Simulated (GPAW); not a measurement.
# A resonance of the C K edge of SiC (Moissanite, P6_3mc) against bond length

The cell was scaled uniformly, with the atoms at fixed fractional places, and the C K spectrum of atom 3 (3 Si at 1.87 Å and 1 Si at 1.94 Å (distorted tetrahedral, site symmetry 3m) at V × 1) was computed each time (GPAW, LDA, full core hole (charged cell), 16-atom cell with 5.9 Å between holes, 5×5×5 k points, dipole transitions, Gaussian full width 0.9 eV up to 4 eV, rising linearly to 3.5 eV at 25 eV). One of the maxima over 12 eV that can be followed through the series is drawn at random; its energy counts from each run's own zero, the lowest empty level, and is refined by a parabola through three grid points.

| volume | nearest distance R (Å) | maximum (eV) |
| --- | --- | --- |
| V × 0.94 | 1.830 | 18.81 |
| V × 0.97 | 1.850 | 18.12 |
| V × 1 | 1.868 | 17.52 |
| V × 1.03 | 1.887 | 17.04 |
| V × 1.06 | 1.905 | ? |

Question: A scattering resonance should follow E = a + b/R². Fit this to the given rows and predict the maximum at V × 1.06.

With x = 1/R²: 0.29861, 0.29218, 0.28658 and 0.28084 Å⁻², mean 0.28955; the mean of E is 17.873 eV. Σ(x − x̄)(E − Ē) = 0.01744 and Σ(x − x̄)² = 0.0001737, so b = 100.4 eV Å² and a = 17.873 − 100.4 × 0.28955 = -11.21 eV. The line passes the given rows within 0.05 eV. At R = 1.905 Å, x = 0.27556 and E = 16.47 eV. The run gives 16.61 eV: the extrapolation misses by -0.14 eV, against a total move of 2.20 eV over the series. The offset a shouldn't be read as the rule's energy origin: the zero itself moves with volume. Over so small a range of R any smooth trend fits this form. The holes are only 5.9 Å apart, so the shape is probably not converged with cell size; no larger cell was run here. The mesh is coarse (0.27 Å⁻¹ between points), so small maxima may be mesh ripples.

Measured cost of this study's runs, whether or not they are used above (GPAW, LDA, SiC, cutoff 430 eV), all on 4 MPI ranks of Arm Neoverse V1, shared host:

| run | atoms | k-mesh | spectrum's k-mesh | empty bands | core hole | wall time |
| --- | --- | --- | --- | --- | --- | --- |
| SCF | 4 | 9×9×5 | – | – | – | 6.1 s |
| core-level spectrum | 16 | 4×4×4 | 5×5×5 | 101 | FCH | 3.2 min |
| core-level spectrum | 16 | 4×4×4 | 5×5×5 | 95 | FCH | 2.8 min |
| core-level spectrum | 16 | 4×4×4 | 5×5×5 | 98 | FCH | 2.9 min |
| core-level spectrum | 16 | 4×4×4 | 5×5×5 | 104 | FCH | 3.3 min |
| core-level spectrum | 16 | 4×4×4 | 5×5×5 | 107 | FCH | 3.6 min |

[Hosts, paths, dates, database ids (printed as entryN), source tags and the programs' standing remarks are cut or masked in the printed files.]

[Lists of maxima count a maximum above −3 eV only where it reaches 4 % of the highest in the window and stands out from its surroundings by 2 % of it (1.5 % where it reaches 55 %); shoulders and weaker maxima are passed over, and of the rest the first, up to two pre-edge ones and the few strongest are named.]
